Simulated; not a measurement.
# Lattice dynamics of LaGe2Pd2 (I4/mmm), part 2 of 2

Task: relax LaGe2Pd2 (I4/mmm), then find its harmonic phonons.

DFT PBEsol, scalar-relativistic, plane waves, PAW.

So far. Step 3 (Tight relaxation): The largest force component left is 0.35 meV/Å and the pressure is 0.006 GPa, within the tolerances set. The cell now holds 18.95 Å³/atom. The relaxed cell has a = 4.336, c = 10.082 Å (conventional setting).

### Step 4. Modes at Γ

The zone centre comes first: it holds the modes that light can see, as far as symmetry allows. No field response is asked, since the mesh shows no gap.

File input.yaml:

```yaml
crystal:
  lattice:
    - [-2.1679568333, 2.1679568333, 5.0408440645]
    - [2.1679568333, -2.1679568333, 5.0408440645]
    - [2.1679568333, 2.1679568333, -5.0408440645]
  atoms:
    - { symbol: La, position: [0.0, 0.0, 0.0] }
    - { symbol: Ge, position: [0.6237870899, 0.6237870899, 0.0] }
    - { symbol: Ge, position: [0.3762129101, 0.3762129101, 0.0] }
    - { symbol: Pd, position: [0.25, 0.75, 0.5] }
    - { symbol: Pd, position: [0.75, 0.25, 0.5] }
kpoints:
  mp_grid: { grid: [12, 12, 12] }
hamiltonian:
  xc: pbesol
scf:
  occupations: { method: methfessel_paxton, width: 0.15 }
output:
  eigenvalues: true
phonons:
  method: dfpt
```

Command:

```console
> dft run input.yaml --threads 16 --pin off --max-ram 61440MiB --backend cuda --events-out ev --progress --plain --runs-dir out
```

Numbers of over 12 decimals in the logs are rounded to 6 here.

What it wrote:

```text
zone centre: on kpoints.mp_grid the ground state, and the responses unless they are solved on pairs of k-points, stand on 280 of the mesh's 1728 k-points, reduced under 4 symmetry operations, with k and −k counted as one. Each operation leaves every solved displacement unchanged or reverses it
[...]
GPU FFT provider: cuFFT
GPU libraries: cuBLAS 13.8.1, cuFFT 12.4.0, cuSOLVER 12.3.2
[...]
Crystal: 5 atoms, lattice volume = 94.769 Å³
Basis set: ecut = 420 eV, 1833 PW (Γ), exchange–correlation on 80×80×80 points (8 copies of the dense FFT grid, shifted against one another)
Bands: 45, of which v1, the nominal top of the filled ones, is band 38 counted from 1 (37 counted from 0)
Symmetry: 16 space group operations
k-points: 280 of 1728 (irreducible under 4 space group operations, time reversal used)
[...]
GPU buffer pool allocated for 64000 grid points (all kernels)
[...]
SCF iter   1: F=—  HF=-28486.009792 eV  |F-HF|=—  |Δ(HF+E_count)|=         —  Δρ=5.66e-3  dr2=3.30e-2  ethr=1.77e-3  ⟨swp⟩=5.5  Hψ=42558  notcnv=0
[...]
SCF iter  10: F=-28486.003399 eV  HF=-28486.003399 eV  |F-HF|=0.00e0  |Δ(HF+E_count)|=  1.46e-11  S|Δr|=    0.00e0  Δρ=8.27e-8  dr2=7.85e-12  ethr=1.00e-12  ⟨swp⟩=6.5  Hψ=69644  notcnv=0
SCF 1 converged in 10 iterations: F = -28486.003399 eV  dr2 = 7.85e-12
[...]
NSCF: frozen V_eff on 163 k-points, pencils in batches of 32, up to order 180
[...]
NSCF: frozen V_eff on 163 k-points
[...]
DFPT response loops at q = (0, 0, 0) (fractional): preconditioner auto → Kerker (q_TF=auto, 2.624 Å⁻¹) (partly filled bands, converged f_vac=0.000); β = 1.00, the filter's whole step (`scf.mixing.beta` (0.50) is not read by the response loops under this deck's `scf.mixing.preconditioner`; to damp them name `kerker` or `kerker_dos`, under which they read `scf.mixing.beta`, and type it under 1.00, their step now; both keys bind the ground state too); Anderson in place of MSR1; while a model of the screening serves, it and β = 1 on shorter waves in the place of filter and β
SCF converged after 10 iterations
[...]
Free energy (F): -28486.003399 eV
[...]
Internal energy: -28486.003916 eV  (E = F + TS)
E sigma→0 (E₀):  -28486.003528 eV
Entropy (-TS):   0.000517 eV (0.103 meV/atom)
Fermi energy:    14.886052 eV
[...]
--- Band table (eV; the first three rows and the last of 280) ---
  k-point 0: bands = [... 34 lower, 13.5584, 13.6401, 13.6401, 14.5817, 16.0422, 16.0422, 16.9494, 17.1676, ... 3 higher]
  k-point 1: bands = [... 34 lower, 12.9014, 13.8286, 14.0532, 14.4986, 15.6146, 16.2532, 17.0301, 17.1753, ... 3 higher]
  k-point 2: bands = [... 34 lower, 12.7273, 14.2254, 14.2456, 14.3810, 15.0378, 16.6481, 17.1611, 17.1969, ... 3 higher]
  k-point 279: bands = [... 34 lower, 14.1013, 14.1013, 15.6284, 15.7167, 16.9041, 16.9570, 17.0482, 17.0482, ... 3 higher]
--- Phonons (Γ-DFPT): 6 representative perturbations + reference (Σ response iterations 30) ---
  ASR residual: 2.250e-5 → 0.000e0 eV/Å²; symmetrization residual: 4.544e-10 eV/Å²
  ASR residual per site (eV/Å²): 9.71e-6 2.25e-5 2.25e-5 1.55e-5 1.55e-5
  Γ frequencies (cm⁻¹): 0.00 0.00 0.00 50.40 50.40 109.03 109.67 109.67 120.30 176.22 197.13 197.13 204.11 204.11 228.91
  non-analytic LO–TO correction: not included (Born effective charges unavailable; polar crystals: no LO–TO splitting at Γ)
```

It took 8.2 s on 1 × NVIDIA GB200 with 16 threads of Arm Neoverse V2, shared host; peak memory 5.1 GiB.

The column dr2 measures how far the density is from self-consistency, as an energy; F and HF (Harris–Foulkes) agree once it is small.

Numbers from this step:

| Quantity | Value |
| --- | --- |
| sum-rule residual before enforcement | 2.25e-5 eV/Å² |
| point group | 4/mmm |
| highest optical mode at the zone centre (no LO-TO term) | 228.9 cm⁻¹ |
| lowest optical zone-centre mode | 50.4 cm⁻¹ |

Patterns of degenerate modes are one choice out of their space. Modes at Γ, with each element's share of the kinetic energy:

```tsv
mode	frequency (cm⁻¹)	symmetry	La %	Ge %	Pd %
1	0.0	acoustic	28	29	43
2	0.0	acoustic	28	29	43
3	0.0	acoustic	28	29	43
4	50.4	Eg	0	32	68
5	50.4	Eg	0	32	68
6	109.0	B1g	0	0	100
7	109.7	Eu	69	3	27
8	109.7	Eu	69	3	27
9	120.3	A2u	72	16	13
10	176.2	A2u	0	55	45
11	197.1	Eu	3	67	30
12	197.1	Eu	3	67	30
13	204.1	Eg	0	68	32
14	204.1	Eg	0	68	32
15	228.9	A1g	0	100	0
```

Displacements in mode 4 (50.4 cm⁻¹), the largest set to 1:
```
La1  0.00  0.00  0.00
Ge2 -0.01 -0.82  0.00
Ge3  0.01  0.82  0.00
Pd4  0.01 -1.00  0.00
Pd5 -0.01  1.00  0.00
```

Displacements in mode 8 (109.7 cm⁻¹), the largest set to 1:
```
La1  0.00  1.00  0.00
Ge2  0.00 -0.22  0.00
Ge3  0.00 -0.22  0.00
Pd4  0.00 -0.50  0.00
Pd5  0.00 -0.50  0.00
```

Before it was imposed, the acoustic sum rule was missed by 2.2e-5 eV/Å². Small misses are needed for a sound result but don't prove that mesh and cutoff are converged. The lowest optical mode is real, 50.4 cm⁻¹.

### Step 5. The dispersion

Stability and thermal properties need the whole zone. Linear response on a 4×4×4 q mesh gives force constants as far as a supercell of that size would.

Changes to input.yaml since step 4:

```diff
@@ -21 +21,8 @@
   method: dfpt
+  qmesh: [4, 4, 4]
+  temperatures: { t_max: 1000, t_step: 50 }
+  qpath:
+    path:
+      - [[0.0, 0.0, 0.0], [0.0, 0.0, 0.5], [-0.0924836, 0.0924836, 0.5], [-0.2962418, 0.2962418, 0.2962418], [0.0, 0.0, 0.0], [0.5, 0.5, -0.5], [0.2962418, 0.7037582, -0.2962418], [0.0, 0.5, 0.0], [0.25, 0.25, 0.25], [0.5, 0.5, -0.0924836], [0.5, 0.5, -0.5]]
+      - [[0.0, 0.0, 0.5], [0.25, 0.25, 0.25]]
+    npoints: 10
```

What it wrote:

```text
[...]
GPU FFT provider: cuFFT
GPU libraries: cuBLAS 13.8.1, cuFFT 12.4.0, cuSOLVER 12.3.2
[...]
Crystal: 5 atoms, lattice volume = 94.769 Å³
Basis set: ecut = 420 eV, 1833 PW (Γ), exchange–correlation on 80×80×80 points (8 copies of the dense FFT grid, shifted against one another)
Bands: 45, of which v1, the nominal top of the filled ones, is band 38 counted from 1 (37 counted from 0)
Symmetry: 16 space group operations
k-points: 163 of 1728
[...]
GPU buffer pool allocated for 64000 grid points (all kernels)
[...]
SCF iter   1: F=—  HF=-28486.009779 eV  |F-HF|=—  |Δ(HF+E_count)|=         —  Δρ=5.66e-3  dr2=3.30e-2  ethr=1.77e-3  ⟨swp⟩=5.4  Hψ=24812  notcnv=0
[...]
SCF iter  10: F=-28486.003399 eV  HF=-28486.003399 eV  |F-HF|=0.00e0  |Δ(HF+E_count)|=  2.18e-11  S|Δr|=    0.00e0  Δρ=7.94e-8  dr2=7.05e-12  ethr=1.00e-12  ⟨swp⟩=6.9  Hψ=40587  notcnv=0
SCF 1 converged in 10 iterations: F = -28486.003399 eV  dr2 = 7.05e-12
[...]
phonons: the bands overlap, so this run is a metal and interpolates without the dipole-dipole term. If the crystal is really an insulator or semiconductor, its LO-TO splitting is missing
[...]
SCF converged after 10 iterations
[...]
Free energy (F): -28486.003399 eV
[...]
Internal energy: -28486.003916 eV  (E = F + TS)
E sigma→0 (E₀):  -28486.003528 eV
Entropy (-TS):   0.000517 eV (0.103 meV/atom)
Fermi energy:    14.886052 eV
[...]
--- Band table (eV; the first three rows and the last of 163) ---
  k-point 0: bands = [... 34 lower, 13.5584, 13.6401, 13.6401, 14.5817, 16.0422, 16.0422, 16.9494, 17.1676, ... 3 higher]
  k-point 1: bands = [... 34 lower, 12.9014, 13.8286, 14.0532, 14.4986, 15.6146, 16.2532, 17.0301, 17.1753, ... 3 higher]
  k-point 2: bands = [... 34 lower, 12.7273, 14.2254, 14.2456, 14.3810, 15.0378, 16.6481, 17.1611, 17.1969, ... 3 higher]
  k-point 162: bands = [... 34 lower, 14.1013, 14.1013, 15.6284, 15.7167, 16.9041, 16.9570, 17.0482, 17.0482, ... 3 higher]
[...]
ASR residual: 2.172e-5 → 0.000e0 eV/Å²; symmetrization residual: 7.271e-10 eV/Å²
  ASR residual per site (eV/Å²): 9.51e-6 2.17e-5 2.17e-5 1.16e-5 1.16e-5
[...]
--- Phonons (arbitrary-q DFPT): 13 irreducible q on the 4×4×4 mesh ---
  q = [0.0000, 0.0000, 0.0000] (star 1, of the zone-centre solve; hermiticity 1.52e-10, symmetrization 1.89e-13): -0.00 -0.00 0.00 50.40 50.40 109.03 109.67 109.67 120.30 176.22 197.13 197.13 204.11 204.11 228.91
  q = [0.0000, 0.0000, 0.2500] (star 4, 6 solved perturbations in 3912 linear systems a pass and spin channel, the states on 510 of 1728 k-point pairs; hermiticity 2.91e-10, symmetrization 9.27e-13): 58.00 61.13 64.31 77.11 83.44 93.76 104.87 108.71 120.81 173.19 185.17 196.38 197.22 202.03 226.23
[...]
sum rule: each row above includes the acoustic sum rule's correction from the zone centre's row sums; it moved no ω² by more than (0.29 cm⁻¹)²
  mesh force constants: q→R imaginary residual 1.24e-18; ASR residual 2.172e-5 → 0.000e0 eV/Å²; symmetrization residual 3.553e-15 eV/Å²
  interpolated dispersion: 112 rows × 15 modes
  density of states and harmonic sums: on the 16×16×20 q-mesh, interpolated from the force constants of a 4×4×4 supercell (no non-analytic term)
  largest difference from the sums on the solved wave vectors: F 1.15e-2 eV, S 1.55e-5 and C_V 3.99e-6 eV/K
  zero-point energy: 0.121036 eV/cell   skipped modes (ω ≤ 0): 3   left out of the sums: 3.91e-5 of the cell's modes: C_V's classical limit lies that fraction below 3 k_B per atom; for a crystal, a wire or a layer, F and S can be off by more, and a phonons.interpolated_qmesh denser along its periods is the remedy for the sampling
```

It took 34 s on 1 × NVIDIA GB200 with 16 threads; peak memory 5.5 GiB; 95 s of CPU time.

This step gave:

```
sum-rule residual before enforcement                       : 2.17e-5 eV/Å²
lowest frequency on the path                               : 0 cm⁻¹
highest frequency on the path or at a solved wavevector    : 237.6 cm⁻¹
mean frequency                                             : 130.2 cm⁻¹
Debye temperature (second moment)                          : 265 K
logarithmic mean frequency                                 : 115.8 cm⁻¹
lowest mode on the q mesh (acoustic modes at Γ apart)      : 19.92 cm⁻¹
zero-point energy per atom                                 : 24.21 meV
heat capacity at 300 K                                     : 24.01 J/(mol atoms K)
vibrational entropy at 300 K                               : 40.09 J/(mol atoms K)
edges of the widest gap between branches, on path and mesh : 130.5, 153.2 cm⁻¹
```

Frequencies (cm⁻¹) solved at each irreducible wavevector; negative means imaginary. Frequencies by wavevector, by row:

```tsv
q in reciprocal lattice units	star	mode 1	mode 2	mode 3	mode 4	mode 13	mode 14	mode 15
0 0 0	1	0	0	0	50.4	204.1	204.1	228.9
0 0 0.25	4	58	61.1	64.3	77.1	197.2	202	226.2
0 0 -0.5	2	61.1	72	79.7	95.1	189.4	195.8	211.6
0 0.25 0	8	35.7	42.6	50.4	72.1	201.9	203.1	228.7
0 0.25 0.25	16	61.7	71.5	76	87.6	194.6	196.8	222.1
0 -0.5 0	4	19.9	37.2	65.2	87.1	196.7	197.7	227.7
0 -0.5 0.25	8	43.2	65.1	69.6	76.7	200.3	201.7	226.1
0.25 0.25 0.25	2	74.8	79.1	79.1	93.5	193.4	193.4	223.3
0.25 0.25 -0.25	2	37.9	37.9	57	57	207.5	207.5	230.7
0.25 -0.5 -0.5	8	53.4	53.7	56.9	71.9	203.8	203.8	229.7
0.25 -0.25 0.25	4	27.1	32.6	63.8	83.7	196.8	198.2	226.6
0.25 -0.25 -0.5	4	33.9	64.1	75.4	78.6	200.4	203.6	223.2
-0.5 -0.5 -0.5	1	56	56	64	64	207.7	207.7	237.6
```

Interpolated from a 4×4×4 q mesh. The phonon branches at the labelled points (cm⁻¹):

```tsv
point	branch 1	branch 2	branch 3	branch 4	branch 12	branch 13	branch 14	branch 15
Γ	0	0	0	50	197	204	204	229
halfway	58	61	64	77	196	197	202	226
X	61	72	80	95	186	189	196	212
halfway	60	73	80	95	186	189	196	212
Y	57	74	80	93	189	189	197	214
halfway	46	66	76	82	193	194	200	222
S	36	40	66	82	195	197	199	226
halfway	34	46	48	79	196	201	202	228
Γ	0	0	0	50	197	204	204	229
halfway	38	38	57	57	195	208	208	231
Z	56	56	64	64	194	208	208	238
halfway	56	60	63	65	195	205	206	232
S1	36	40	66	82	195	197	199	226
halfway	26	38	66	85	191	197	198	227
N	20	37	65	87	189	197	198	228
halfway	64	74	74	88	188	195	196	224
P	75	79	79	94	185	193	193	223
halfway	66	76	80	95	185	191	196	218
Y1	57	74	80	93	189	189	197	214
halfway	37	57	72	77	190	203	205	227
Z	56	56	64	64	194	208	208	238
jump to X	61	72	80	95	186	189	196	212
halfway	68	75	80	96	185	191	195	218
P	75	79	79	94	185	193	193	223
```

The phonon density of states has structure finer than the step of the table below, so its rows give means over 10 cm⁻¹, whole bins alone (the curve runs from 1 to 239 cm⁻¹). Peaks (cm⁻¹: height): 91.0: 0.185, 99.0: 0.222, 117.0: 0.190, 171.0: 0.147, 185.0: 0.223, 195.0: 0.278, 227.0: 0.131.

Tetrahedra on a 16×16×20 mesh, mean over bins of 2 cm-1. Interpolated from a 4×4×4 q mesh. Table of phonon density of states by wavenumber; means over each step:

```tsv
wavenumber (cm⁻¹)	phonon density of states (1/cm⁻¹/cell)
10	5.7e-4
20	0.00338
30	0.0162
40	0.0503
50	0.0653
60	0.0758
70	0.0833
80	0.0789
90	0.121
100	0.173
110	0.0940
120	0.125
130	0.0132
140	0
150	1.7e-4
160	0.00713
170	0.0753
180	0.0520
190	0.166
200	0.177
210	0.0232
220	0.0360
230	0.0616
```

The partial phonon density of states has structure finer than the step of the table below, so its rows give means over 5 cm⁻¹, whole bins alone (the curve runs from -10 to 254 cm⁻¹). Peaks (cm⁻¹: height): Ge 66.5: 0.0297, 171.4: 0.0671, 186.3: 0.129, 196.3: 0.173, 226.3: 0.0937; La 99.8: 0.134; Pd 78.2: 0.0648, 88.2: 0.0520, 118.1: 0.115, 171.4: 0.0388, 196.3: 0.0683.

Phonopy on the run's constants, 15x15x19 mesh, Gaussian sigma 2.0 cm-1. Interpolated from a 4×4×4 q mesh. The partial phonon density of states by wavenumber; means over each step; values in 1/cm⁻¹/cell:

```tsv
wavenumber (cm⁻¹)	Ge	La	Pd
-5	4.9e-6	4.9e-6	5.7e-6
0	3.0e-5	3.0e-5	4.2e-5
5	2.9e-5	2.6e-5	4.0e-5
10	2.1e-4	2.0e-4	3.2e-4
15	4.0e-4	3.6e-4	6.0e-4
20	0.00112	8.1e-4	0.00194
25	0.00248	0.00132	0.00477
30	0.00467	0.00218	0.00908
35	0.0104	0.00396	0.0201
40	0.0156	0.00509	0.0298
45	0.0159	0.00467	0.0305
50	0.0202	0.00470	0.0396
55	0.0248	0.00511	0.0485
60	0.0240	0.00530	0.0438
65	0.0282	0.00553	0.0488
70	0.0263	0.00457	0.0503
75	0.0250	0.00502	0.0592
80	0.0201	0.00732	0.0541
85	0.0119	0.0194	0.0449
90	0.0111	0.0688	0.0481
95	0.0104	0.106	0.0387
100	0.0132	0.127	0.0426
105	0.00821	0.0738	0.0342
110	0.00737	0.0368	0.0450
115	0.00869	0.0384	0.0940
120	0.00521	0.0355	0.0877
125	0.00264	0.0182	0.0332
130	9.1e-4	0.00265	0.00808
135	3.9e-5	5.5e-5	2.8e-4
140	0	0	0
145	0	0	0
150	1.4e-4	5.0e-6	6.1e-6
155	0.00175	6.9e-5	1.4e-4
160	0.00568	2.4e-4	9.7e-4
165	0.0171	6.4e-4	0.00587
170	0.0526	9.7e-4	0.0285
175	0.0416	4.1e-4	0.0249
180	0.0300	5.8e-4	0.00922
185	0.105	0.00303	0.0228
190	0.116	0.00265	0.0342
195	0.156	0.00372	0.0603
200	0.116	0.00265	0.0472
205	0.0624	0.00163	0.0274
210	0.0118	3.8e-4	0.00504
215	0.00839	1.8e-5	0.00104
220	0.0303	5.9e-5	0.00319
225	0.0777	2.3e-4	0.00625
230	0.0583	1.8e-4	0.00363
235	0.00844	2.2e-5	6.0e-4
240	6.7e-4	4.0e-7	6.1e-5
245	5.3e-6	0	4.0e-7
```

Harmonic thermodynamic functions per atom, from the density of states. Interpolated from a 4×4×4 q mesh. Thermodynamic functions, by row:

```tsv
T (K)	F_vib (meV/atom)	S (J/mol-atom/K)	C_V (J/mol-atom/K)
0	24.21	0	0
50	23.22	5.892	10.34
100	17.5	15.97	18.43
200	-7.21	30.55	22.93
300	-44.11	40.09	24.01
400	-89.43	47.06	24.41
500	-141.1	52.53	24.6
600	-198	57.02	24.7
700	-259.1	60.83	24.77
800	-323.9	64.14	24.81
900	-391.9	67.07	24.84
1000	-462.8	69.69	24.86
```

Harmonic mean-square displacement, third of the trace. Interpolated from a 4×4×4 q mesh. Mean square displacements, by row:

```tsv
T (K)	La1 U_eq (Å²)	Ge2 U_eq (Å²)	Ge3 U_eq (Å²)	Pd4 U_eq (Å²)	Pd5 U_eq (Å²)
0	0.0013	0.00182	0.00182	0.00184	0.00184
100	0.00254	0.00361	0.00361	0.00426	0.00426
300	0.00686	0.00948	0.00948	0.01182	0.01182
600	0.01358	0.01869	0.01869	0.02346	0.02346
```

Symmetry leaves 13 wavevectors to solve. The lowest mode among them, the acoustic zeros apart, lies at q = (0, -0.5, 0) and is real, 19.9 cm⁻¹.

### Step 6. Results

```
space group after relaxation (within 0.01 Å)            : I4/mmm
volume per atom                                         : 19.0 Å³
electronic character                                    : no gap on this mesh
highest optical mode at the zone centre (no LO-TO term) : 229 cm⁻¹
lowest optical zone-centre mode                         : 50.4 cm⁻¹
lowest mode on the q mesh (acoustic modes at Γ apart)   : 19.9 cm⁻¹
highest frequency on the path or at a solved wavevector : 238 cm⁻¹
zero-point energy per atom                              : 24.2 meV
heat capacity at 300 K                                  : 24.0 J/(mol atoms K)
vibrational entropy at 300 K                            : 40.1 J/(mol atoms K)
Debye temperature (second moment)                       : 265 K
imaginary modes on the 4×4×4 q mesh                     : none
```

The structure is a minimum as far as tested: no mode is imaginary at the 13 irreducible wavevectors of the 4×4×4 mesh, and the softest away from the acoustic zeros lies at 20 cm⁻¹. The optical modes at Γ span 50 to 229 cm⁻¹. The highest mode in this list at Γ, 228.9 cm⁻¹, is mostly motion of Ge (100 % of the kinetic energy). On the path and the mesh, the widest gap between branches runs from 130 to 153 cm⁻¹. With no gap, or one that is small against the smearing, the frequencies hang on the k mesh and the smearing, most of all near Kohn anomalies. The phonon runs are without spin polarisation, although the cell has an odd electron count. Spin-orbit coupling is left out, which can matter for the heavy elements here. These are harmonic frequencies at zero temperature: anharmonic shifts, linewidths and thermal expansion are left out.

[Logs are printed without paths, hosts, clocks, repeated set-up lines and the standing remarks that a program may print on its own settings, such as how far it seeks lower states.]

[Hosts, paths, dates, database ids (printed as entryN), source tags and the programs' standing remarks are cut or masked in the printed files.]
